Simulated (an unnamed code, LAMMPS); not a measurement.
# Structural relaxation of glassy 57SiO2-36ZnO-7P2O5 (mol %) (128 atoms)

Wanted: the relaxed structure of glassy 57SiO2-36ZnO-7P2O5 (mol %) (128 atoms) and its electronic structure.

Calculated with the unnamed code; Kohn-Sham DFT, PBE, PAW (set soft_2), plane waves.

Report form: the programs' logs are mostly left out.

## 1. The structure

The cell holds 128 atoms: 25 Si, 16 Zn, 6 P and 81 O. Cell: a = 12.158 Å, b = 12.158 Å, c = 12.158 Å, α = 90.0°, β = 90.0°, γ = 90.0°. 128 atoms (25 Si, 16 Zn, 6 P, 81 O) placed at random at 2.93 g/cm³, melted at 4000 K for 10 ps at fixed volume with the Morse and Coulomb pair potential with partial charges (Pedone, Malavasi, Menziani, Cormack and Segre, J. Phys. Chem. B 110, 11780 (2006)). Quenched from 4000 K to 300 K at 25 K/ps and fixed volume, held 10 ps at zero pressure.

Before any run, some limits are plain. The quench rate of 25 K/ps far exceeds what a furnace or splat quench reaches, so expect more defects and frozen-in strain than in a real sample. The network of bonds at the start is that of the classical potential that made the cell. Sampling is at Γ alone, for a cell whose shortest periodic width is 12 Å.

## 2. Making the structure

A classical potential supplies the starting structure, since it reaches far longer times than DFT.

This step: classical MD, Morse and Coulomb pair potential with partial charges (Pedone, Malavasi, Menziani, Cormack and Segre, J. Phys. Chem. B 110, 11780 (2006)) (LAMMPS 22 Jul 2025 - Update 4).

The input, in.lmp:

```
# melt-quench of Si25Zn16P6O81
units metal
atom_style charge
boundary p p p
region box block 0 12.2356 0 12.2356 0 12.2356
create_box 4 box
mass 1 28.0850   # Si
mass 2 65.3800   # Zn
mass 3 30.9738   # P
mass 4 15.9990   # O
create_atoms 1 random 25 755354 NULL overlap 1.5 maxtry 2000
create_atoms 2 random 16 755361 NULL overlap 1.5 maxtry 2000
create_atoms 3 random 6 755368 NULL overlap 1.5 maxtry 2000
create_atoms 4 random 81 755375 NULL overlap 1.5 maxtry 2000
pair_style hybrid/overlay pedone 5.5 coul/long 8.0
pair_coeff * * coul/long
pair_coeff 1 4 pedone 0.340554 2.006700 2.100000 1   # Si-O
pair_coeff 2 4 pedone 0.001221 3.150679 2.851850 1   # Zn-O
pair_coeff 3 4 pedone 0.831326 2.585833 1.800790 1   # P-O
pair_coeff 4 4 pedone 0.042395 1.379316 3.618701 22   # O-O
set type 1 charge 2.4
set type 2 charge 1.2
set type 3 charge 3
set type 4 charge -1.2
kspace_style pppm 1.0e-4
neigh_modify delay 0 every 1 check yes
thermo_style custom step time temp pe press density
thermo_modify norm yes
timestep 0.002
thermo 100
min_style cg
minimize 1e-4 1e-4 200 2000
reset_timestep 0
velocity all create 4000 755355 mom yes dist gaussian
# [... 11 lines left out ...]
fix md all nvt temp 4000 300 0.2
run 74000 post no
unfix md
thermo 1666
fix md all npt temp 300 300 0.2 iso 0 0 2
run 5000 post no
unfix md
write_dump all custom glass.dump id type xs ys zs modify sort id
```

The run is started by

```sh
> lmp -in in.lmp -log none -nocite
```

Hardware: 1 thread of Arm Neoverse V2, shared host.

## 3. Single point at the start

A single point comes first, to see the forces before anything moves.

The input, input.yaml:

```yaml
crystal:
  lattice:
    - [12.1583, 0.0, 0.0]
    - [0.0, 12.1583, 0.0]
    - [0.0, 0.0, 12.1583]
  atoms:
    - { symbol: Si, position: [0.05321, 0.30556, 0.57047] }
    - { symbol: Si, position: [0.8131, 0.34019, 0.6571] }
    - { symbol: Si, position: [0.32725, 0.38502, 0.82801] }
    - { symbol: Si, position: [0.55172, 0.60796, 0.45252] }
    - { symbol: Si, position: [0.8147, 0.18978, 0.27447] }
    - { symbol: Si, position: [0.98756, 0.07517, 0.67566] }
    - { symbol: Si, position: [0.1777, 0.50652, 0.25222] }
    - { symbol: Si, position: [0.53021, 0.98367, 0.20962] }
    - { symbol: Si, position: [0.65577, 0.92721, 0.78278] }
    - { symbol: Si, position: [0.47763, 0.74134, 0.84975] }
    - { symbol: Si, position: [0.9594, 0.76321, 0.50462] }
    - { symbol: Si, position: [0.90254, 0.21665, 0.85572] }
    - { symbol: Si, position: [0.45227, 0.38387, 0.38247] }
    - { symbol: Si, position: [0.2783, 0.86454, 0.94619] }
    - { symbol: Si, position: [0.09755, 0.36425, 0.94277] }
    - { symbol: Si, position: [0.04934, 0.29693, 0.31052] }
    - { symbol: Si, position: [0.40913, 0.5797, 0.66066] }
    - { symbol: Si, position: [0.75196, 0.26987, 0.04373] }
    - { symbol: Si, position: [0.05401, 0.79692, 0.91392] }
    - { symbol: Si, position: [0.54729, 0.63458, 0.08143] }
    - { symbol: Si, position: [0.38753, 0.14867, 0.74359] }
    - { symbol: Si, position: [0.44337, 0.766, 0.29399] }
    - { symbol: Si, position: [0.35312, 0.04239, 0.49306] }
    - { symbol: Si, position: [0.85641, 0.77997, 0.74572] }
    - { symbol: Si, position: [0.65471, 0.24536, 0.47352] }
    - { symbol: Zn, position: [0.09922, 0.92753, 0.49979] }
    - { symbol: Zn, position: [0.79726, 0.53877, 0.1249] }
    - { symbol: Zn, position: [0.57564, 0.41917, 0.95486] }
    - { symbol: Zn, position: [0.76656, 0.93053, 0.28631] }
    - { symbol: Zn, position: [0.84445, 0.00483, 0.46275] }
    - { symbol: Zn, position: [0.74443, 0.79878, 0.13969] }
    - { symbol: Zn, position: [0.23283, 0.70563, 0.45343] }
    [... 90 atom lines left out ...]
    - { symbol: O, position: [0.1445, 0.27459, 0.02626] }
    - { symbol: O, position: [0.9362, 0.62352, 0.09861] }
    - { symbol: O, position: [0.30914, 0.62517, 0.57678] }
    - { symbol: O, position: [0.3398, 0.09325, 0.37467] }
    - { symbol: O, position: [0.36109, 0.14558, 0.58606] }
    - { symbol: O, position: [0.27835, 0.46591, 0.18859] }
kpoints:
  mp_grid: { grid: [1, 1, 1] }
hamiltonian:
  xc: pbe
scf:
  occupations: { method: fermi_dirac, width: 0.025 }
output:
  forces: true
```

The run is started by

```sh
> dft run input.yaml --threads 4 --pin off --max-ram 8192MiB --backend cpu --events-out ev --progress --plain --runs-dir out
```

It took 31 s on 4 threads of Arm Neoverse V2, shared host; peak memory 2.7 GiB; 1.8 min of CPU time.

The run gave:

* free energy: -119573.9799 eV
* free energy per atom: -934.1717 eV/atom
* SCF cycles: 11
* r.m.s. force component: 1.407 eV/Å
* longest force: 5.475 eV/Å
* Fermi energy: 4.987 eV

The r.m.s. force component of 1.4 eV/Å sets the starting point.

Neighbours are counted within 2.16 Å (O-Si), 2.50 Å (O-Zn), 1.98 Å (O-P).

Length of the force by element and coordination:

| element | coordination | atoms | mean length of the force (eV/Å) | spread | least | most |
| --- | --- | --- | --- | --- | --- | --- |
| O | all | 81 | 2.04 | 1.11 | 0.430 | 5.25 |
| O | 1 | 1 | 1.18 | 0 | 1.18 | 1.18 |
| O | 2 | 53 | 1.95 | 1.14 | 0.430 | 5.25 |
| O | 3 | 26 | 2.30 | 1.03 | 0.558 | 4.78 |
| O | 4 | 1 | 1.00 | 0 | 1.00 | 1.00 |
| P | all | 6 | 3.18 | 1.65 | 0.980 | 5.48 |
| Si | all | 25 | 2.86 | 0.800 | 1.45 | 4.71 |
| Zn | all | 16 | 1.17 | 0.517 | 0.488 | 1.98 |
| Zn | 4 | 15 | 1.19 | 0.525 | 0.488 | 1.98 |
| Zn | 5 | 1 | 0.788 | 0 | 0.788 | 0.788 |

## 4. Relaxation

With the cell held, the atoms are moved downhill towards a nearby minimum.

Edit input.yaml of step 3 so:

```diff
@@ -15 +15,4 @@
   forces: true
+relax:
+  f_tol: 0.05
+  max_steps: 120
```

Elapsed: 7.7 min, on 4 threads; peak memory 2.7 GiB; 30 min of CPU time.

Step by step:

| step | energy less that of the first step (eV) | largest force component (eV/Å) |
| --- | --- | --- |
| 1 | 0.0000 | 4.7465 |
| 2 | -5.2988 | 3.2937 |
| 3 | -9.5397 | 0.8423 |
| 4 | -10.4117 | 0.4833 |
| 5 | -10.6814 | 0.6262 |
| 6 | -10.8910 | 0.2265 |
| 7 | -10.9658 | 0.2174 |
| 8 | -11.0050 | 0.1512 |
| 9 | -10.9939 | 0.5745 |
| 10 | -11.0628 | 0.1129 |
| 11 | -11.0908 | 0.1413 |
| 12 | -11.1285 | 0.2548 |
| 13 | -11.1925 | 0.3304 |
| 14 | -11.2418 | 0.2867 |
| 15 | -11.2929 | 0.1996 |
| 16 | -11.2994 | 0.2050 |
| 17 | -11.2725 | 0.3072 |
| 18 | -11.3123 | 0.0666 |
| 19 | -11.3173 | 0.0511 |
| 20 | -11.3135 | 0.1181 |
| 21 | -11.3189 | 0.0169 |

Relaxation steps 9, 17, 20 were tried and not accepted.

The atoms that moved most (Å):

| atom | dx | dy | dz | length |
| --- | --- | --- | --- | --- |
| Zn34 | -0.590 | -0.336 | -0.988 | 1.199 |
| O88 | 0.244 | -0.115 | 0.814 | 0.858 |
| O56 | -0.337 | -0.642 | 0.362 | 0.810 |
| O115 | -0.106 | -0.741 | 0.089 | 0.754 |
| Zn40 | -0.428 | 0.421 | -0.454 | 0.752 |
| Zn33 | -0.064 | 0.601 | 0.227 | 0.646 |
| O93 | 0.035 | 0.415 | 0.473 | 0.630 |
| O76 | 0.111 | -0.013 | 0.513 | 0.525 |

The relaxation changed the energy by -88.4 meV/atom, and atoms moved by 0.34 Å r.m.s., 1.2 Å at most.

## 5. Local order after relaxation

Bonds before and after, by the cutoffs listed below:

| pair | bonds before | bonds after | mean before (Å) | mean after (Å) | spread before (Å) | spread after (Å) |
| --- | --- | --- | --- | --- | --- | --- |
| O-Si | 100 | 100 | 1.616 | 1.638 | 0.062 | 0.031 |
| O-Zn | 65 | 64 | 2.037 | 2.016 | 0.118 | 0.126 |
| O-P | 24 | 24 | 1.526 | 1.554 | 0.027 | 0.035 |

Density 2.98 g/cm³, 14.04 Å³ an atom.

g(r), total and by pair (bins of 0.2 Å):

| r (Å) | total | O-O | O-Si | O-Zn | O-P | Si-Si | Si-Zn |
| --- | --- | --- | --- | --- | --- | --- | --- |
| 1.40 | 0.12 | 0.00 | 0.00 | 0.00 | 2.03 | 0.00 | 0.00 |
| 1.60 | 3.91 | 0.00 | 12.76 | 0.00 | 12.75 | 0.00 | 0.00 |
| 1.80 | 0.40 | 0.00 | 0.47 | 1.75 | 0.00 | 0.00 | 0.00 |
| 2.00 | 0.90 | 0.00 | 0.00 | 5.67 | 0.00 | 0.00 | 0.00 |
| 2.20 | 0.17 | 0.00 | 0.00 | 1.06 | 0.00 | 0.00 | 0.00 |
| 2.40 | 0.18 | 0.32 | 0.00 | 0.29 | 0.00 | 0.00 | 0.00 |
| 2.60 | 1.72 | 4.14 | 0.00 | 0.16 | 0.00 | 0.00 | 0.25 |
| 2.80 | 0.81 | 1.86 | 0.00 | 0.00 | 0.00 | 0.28 | 0.22 |
| 3.00 | 0.64 | 0.59 | 0.08 | 0.48 | 0.00 | 3.24 | 1.95 |
| 3.20 | 0.92 | 0.72 | 0.24 | 0.54 | 0.57 | 3.65 | 3.53 |
| 3.40 | 1.03 | 1.02 | 0.82 | 1.15 | 0.51 | 0.00 | 2.48 |
| 3.60 | 0.86 | 0.68 | 1.21 | 1.01 | 1.47 | 0.00 | 0.27 |
| 3.80 | 0.98 | 0.85 | 1.44 | 1.06 | 1.44 | 0.16 | 0.50 |
| 4.00 | 1.15 | 0.74 | 2.02 | 1.23 | 1.77 | 0.14 | 0.45 |
| 4.20 | 1.11 | 0.64 | 1.80 | 1.29 | 2.01 | 0.13 | 1.01 |
| 4.40 | 1.02 | 0.71 | 1.06 | 1.93 | 0.98 | 1.07 | 0.74 |
| 4.60 | 0.99 | 0.86 | 0.87 | 1.30 | 0.98 | 1.72 | 1.44 |
| 4.80 | 1.08 | 1.31 | 0.90 | 0.72 | 0.82 | 1.20 | 1.39 |
| 5.00 | 1.18 | 1.69 | 0.67 | 0.86 | 1.06 | 1.46 | 0.78 |
| 5.20 | 1.10 | 1.41 | 0.72 | 0.72 | 0.38 | 1.44 | 1.19 |
| 5.40 | 1.02 | 1.10 | 0.97 | 0.79 | 0.75 | 1.57 | 1.05 |
| 5.60 | 0.82 | 0.85 | 0.75 | 0.65 | 1.02 | 0.88 | 1.09 |
| 5.80 | 0.88 | 0.82 | 0.84 | 1.00 | 0.96 | 1.29 | 0.85 |
| 6.00 | 0.97 | 0.92 | 1.03 | 0.97 | 1.06 | 0.51 | 1.25 |

Bonds by pair of elements; cutoffs follow the first minimum of g(r), held within bounds set by covalent radii, and pairs that aren't listed don't count as bonded:

| pair A-B | cutoff (Å) | bonds | mean length (Å) | spread (Å) | shortest (Å) | B about A | A about B |
| --- | --- | --- | --- | --- | --- | --- | --- |
| O-Si | 2.08 | 100 | 1.64 | 0.031 | 1.56 | 1.24 | 4 |
| O-Zn | 2.5 | 64 | 2.02 | 0.126 | 1.82 | 0.79 | 4 |
| O-P | 1.98 | 24 | 1.55 | 0.035 | 1.49 | 0.296 | 4 |

How many atoms have how many bonded neighbours:

| element | mean | 2 | 3 | 4 | 5 |
| --- | --- | --- | --- | --- | --- |
| O | 2.32 | 56 | 24 | 1 | 0 |
| P | 4 | 0 | 0 | 6 | 0 |
| Si | 4 | 0 | 0 | 25 | 0 |
| Zn | 4 | 0 | 1 | 14 | 1 |

Bond angles, per cent of each kind in bins of 5°:

| angle (°) | O-Si-O | O-Zn-O | Si-O-Zn | O-P-O | Si-O-Si |
| --- | --- | --- | --- | --- | --- |
| 70–75 | 0.0 | 2.1 | 0.0 | 0.0 | 0.0 |
| 75–80 | 0.0 | 3.1 | 0.0 | 0.0 | 0.0 |
| 80–85 | 0.0 | 7.2 | 0.0 | 0.0 | 0.0 |
| 85–90 | 0.0 | 9.3 | 0.0 | 0.0 | 0.0 |
| 90–95 | 0.7 | 10.3 | 5.8 | 0.0 | 0.0 |
| 95–100 | 0.7 | 7.2 | 1.9 | 2.8 | 0.0 |
| 100–105 | 13.3 | 10.3 | 3.9 | 8.3 | 0.0 |
| 105–110 | 41.3 | 6.2 | 1.9 | 41.7 | 0.0 |
| 110–115 | 36.0 | 10.3 | 7.7 | 41.7 | 0.0 |
| 115–120 | 7.3 | 6.2 | 17.3 | 5.6 | 3.3 |
| 120–125 | 0.7 | 6.2 | 19.2 | 0.0 | 0.0 |
| 125–130 | 0.0 | 6.2 | 5.8 | 0.0 | 6.7 |
| 130–135 | 0.0 | 6.2 | 15.4 | 0.0 | 10.0 |
| 135–140 | 0.0 | 1.0 | 1.9 | 0.0 | 26.7 |
| 140–145 | 0.0 | 2.1 | 5.8 | 0.0 | 3.3 |
| 145–150 | 0.0 | 2.1 | 5.8 | 0.0 | 16.7 |
| 150–155 | 0.0 | 2.1 | 5.8 | 0.0 | 10.0 |
| 155–160 | 0.0 | 0.0 | 0.0 | 0.0 | 10.0 |
| 160–165 | 0.0 | 0.0 | 1.9 | 0.0 | 6.7 |
| 165–170 | 0.0 | 2.1 | 0.0 | 0.0 | 6.7 |

Bond angles (no mean is given where the spread exceeds 20°):

| angle | count | mean (°) | spread (°) |
| --- | --- | --- | --- |
| O-Si-O | 150 | 109 | 4.3 |
| O-Zn-O | 97 | - | - |
| Si-O-Zn | 52 | 125 | 16.2 |
| O-P-O | 36 | 109 | 4.3 |
| Si-O-Si | 30 | 144 | 12.6 |

Oxygen atoms by the number of network formers (Si, P, Ge, B, Al, As, Ga) bound to them:

| network formers bound to O | O atoms | per cent |
| --- | --- | --- |
| 0 | 0 | 0 |
| 1 | 38 | 46.9 |
| 2 | 43 | 53.1 |

Network units: each former by its oxygen neighbours and how many of them bridge to another former:

| former | O neighbours | bridging O | atoms |
| --- | --- | --- | --- |
| Si | 4 | 2 | 9 |
| Si | 4 | 3 | 9 |
| Si | 4 | 4 | 7 |
| P | 4 | 1 | 1 |
| P | 4 | 2 | 3 |
| P | 4 | 3 | 2 |

Bond length by coordination (bonds to H left out):

| element | coordination | atoms | mean bond length (Å) |
| --- | --- | --- | --- |
| O | 2 | 56 | 1.66 |
| O | 3 | 24 | 1.88 |
| O | 4 | 1 | 2.01 |
| Zn | 3 | 1 | 1.92 |
| Zn | 4 | 14 | 2.02 |
| Zn | 5 | 1 | 2.06 |

Rings of the network by King's shortest-path rule, up to 12 atoms, one path for each pair of neighbours; H, halogens, alkali and alkaline-earth atoms are left out, and the last column divides by all other atoms, bonded or not:

| ring size (atoms) | rings | per network atom |
| --- | --- | --- |
| 4 | 11 | 0.086 |
| 6 | 6 | 0.047 |
| 8 | 27 | 0.211 |
| 10 | 49 | 0.383 |
| 12 | 27 | 0.211 |

For some of the pairs, g(r) has its first main peak near 2.6 Å (O-O), 1.6 Å (O-Si), 2.0 Å (O-Zn), 1.5 Å (O-P), 3.1 Å (Si-Si) and 3.1 Å (Si-Zn). Counting bonds as in the table, 69 % of O atoms have 2, all P atoms have 4, all Si atoms have 4 and 88 % of Zn atoms have 4 bonded neighbours. The O-Si-O angle averages 109° with a spread of 4°. Counting bonds to Si and P alone, not to Zn, 53 % of the oxygens join two of these atoms and 47 % one. Rings of 10 atoms are the most common (41 % of those counted); sizes run from 4 to 12, where the search stops.

(Part 1 of 2 ends here.)

[Logs are printed without paths, hosts, clocks, repeated set-up lines and the standing remarks that a program may print on its own settings, such as how far it seeks lower states.]

[Hosts, paths, dates, database ids (printed as entryN), source tags and the programs' standing remarks are cut or masked in the printed files.]
